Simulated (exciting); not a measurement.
The Zr L₃ edge of atom 3 in Ba2ZrO4, space group I4/mmm, with 4 O at 2.10 Å and 2 O at 2.34 Å (distorted octahedral, site symmetry 4/mmm), was computed at 2 levels: exchange and screened direct term (singlet BSE) and independent particles. Common settings: exciting, all-electron LAPW+lo, LDA, 2×2×3 shifted k points, 70 conduction bands, |G+q| up to 3 bohr⁻¹ (2 in the exchange term), full RPA screening with nempty = 103, Lorentzian half width 0.79 eV.

Energy from the Kohn–Sham onset, core level to the lowest empty state found on the meshes used; all runs on one relative scale:

```csv
E (eV),run 1,run 2
-8.0,0.02,0.01
-7.5,0.03,0.01
-7.0,0.03,0.01
-6.5,0.04,0.01
-6.0,0.05,0.01
-5.5,0.07,0.01
-5.0,0.09,0.02
-4.5,0.13,0.02
-4.0,0.20,0.02
-3.5,0.33,0.02
-3.0,0.59,0.03
-2.5,0.93,0.04
-2.0,0.83,0.04
-1.5,0.52,0.06
-1.0,0.40,0.08
-0.5,0.44,0.12
0.0,0.58,0.19
0.5,0.63,0.30
1.0,0.58,0.41
1.5,0.40,0.47
2.0,0.26,0.50
2.5,0.18,0.47
3.0,0.14,0.42
3.5,0.12,0.41
4.0,0.11,0.44
4.5,0.11,0.45
5.0,0.10,0.43
5.5,0.09,0.41
6.0,0.08,0.38
6.5,0.07,0.34
7.0,0.07,0.30
7.5,0.06,0.25
8.0,0.05,0.23
8.5,0.05,0.20
9.0,0.05,0.15
9.5,0.05,0.11
10.0,0.06,0.09
10.5,0.06,0.08
11.0,0.06,0.08
11.5,0.05,0.08
12.0,0.05,0.08
12.5,0.06,0.08
13.0,0.07,0.08
13.5,0.08,0.08
14.0,0.09,0.08
14.5,0.09,0.09
15.0,0.09,0.10
15.5,0.08,0.11
16.0,0.08,0.11
16.5,0.08,0.11
17.0,0.08,0.11
17.5,0.08,0.11
18.0,0.07,0.11
18.5,0.07,0.12
19.0,0.07,0.12
19.5,0.06,0.11
20.0,0.06,0.11
20.5,0.05,0.10
21.0,0.05,0.09
21.5,0.05,0.09
22.0,0.05,0.08
22.5,0.05,0.08
23.0,0.05,0.08
23.5,0.06,0.09
24.0,0.06,0.09
```

Which run is which, and why?

Run 1: exchange and screened direct term (singlet BSE); highest local maximum in the window at -2.4 eV. Run 2: independent particles; highest local maximum in the window at 2.0 eV. The attractive direct term pulls weight down: the curves pass 0.15 at -4.3 and -0.3 eV in the order of the runs. Fine structure above the first lines is partly noise of the 12-point mesh.

Measured cost of this study's runs, whether or not they are used above (exciting, LDA, LAPW, Ba2ZrO4, 7 atoms), on shared hosts:

| run | k-mesh | empty bands | hardware | runs | wall time |
| --- | --- | --- | --- | --- | --- |
| SCF | 3×3×4 | – | 4 MPI ranks of Arm Neoverse N1 | 2 | 4.2 to 4.3 min each |
| core-level BSE | 2×2×3 | 70 | 4 MPI ranks of Arm Neoverse N1 | 1 | 28 min |
| independent-particle core spectrum, from stored matrix elements | 2×2×3 | 70 | 4 threads of Arm Neoverse N1 | 1 | 3 s |
| core-level BSE without the direct term, from stored matrix elements | 2×2×3 | 70 | 4 threads of Arm Neoverse N1 | 1 | 32 s |
| core-level BSE (altered settings) | 2×2×3 | 70 | 4 MPI ranks of Arm Neoverse N1 | 1 | 22 min |
| SCF (altered settings) | 3×3×4 | – | 4 MPI ranks of Arm Neoverse N1 | 1 | 4.2 min |
| core-level BSE (altered settings) | 1×1×2 | 70 | 2 MPI ranks × 2 threads of Arm Neoverse N1 | 1 | 3.5 min |

Each time is that of one step. Some steps read the files of earlier runs, which need not all be listed here.

[Banner, clock and machine lines of the logs are left out without a mark of their own.]

[Logs are printed without paths, hosts, clocks, repeated set-up lines and the standing remarks that a program may print on its own settings, such as how far it seeks lower states.]

[Hosts, paths, dates, database ids (printed as entryN), source tags and the programs' standing remarks are cut or masked in the printed files.]
